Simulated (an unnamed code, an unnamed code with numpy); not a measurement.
Computed results, one entry a study.

```
Carriers in TiO2
1.0
    -2.93902    3.24678    3.24677
     2.93902   -3.24678    3.24677
     2.93902    3.24678   -3.24677
Ti O
4 8
Direct
  0.50002 0.75002 0.75000
  0.49998 0.24998 0.25000
  0.00000 0.00000 0.50000
  0.00000 0.50000 0.00000
  0.30442 0.30443 0.50001
  0.19557 0.24999 0.94558
  0.30442 0.80442 0.99999
  0.80442 0.24999 0.55442
  0.19558 0.75001 0.44558
  0.80443 0.75001 0.05442
  0.69558 0.19558 0.00001
  0.69558 0.69557 0.49999
# method: DFT PBEsol, scalar-relativistic, plane waves, PAW; PAW set soft_1
# program: the unnamed code and the unnamed code with numpy post-processing
# settings of one run: cutoff 600 eV, 6×6×6 k-mesh, fixed occupations, PAW set soft 1
# cost: 6 runs, 1.7 min in all on 8 threads of Arm Neoverse V1, shared host (the runs of this entry)
# notes: Semilocal functionals usually give gaps that are too small, and light masses that are too light along with them.
# gap: 1.872 eV, direct
# valence-band maximum: Γ
# conduction-band minimum: Γ
# electron masses (mₑ): 0.538, 1.12, 1.12
# hole masses (mₑ): 2.74, 2.74, 4.52
# Seebeck coefficient at 300 K, n-type 1e19 cm⁻³ (x, y, z): -478, -508, -508 µV/K
# Seebeck coefficient at 300 K, p-type 1e19 cm⁻³ (x, y, z): 409, 411, 411 µV/K
```

[Launcher and loader lines and one remark on files are left out of these logs.]

[Logs are printed without paths, hosts, clocks, repeated set-up lines and the standing remarks that a program may print on its own settings, such as how far it seeks lower states.]

[Hosts, paths, dates, database ids (printed as entryN), source tags and the programs' standing remarks are cut or masked in the printed files.]
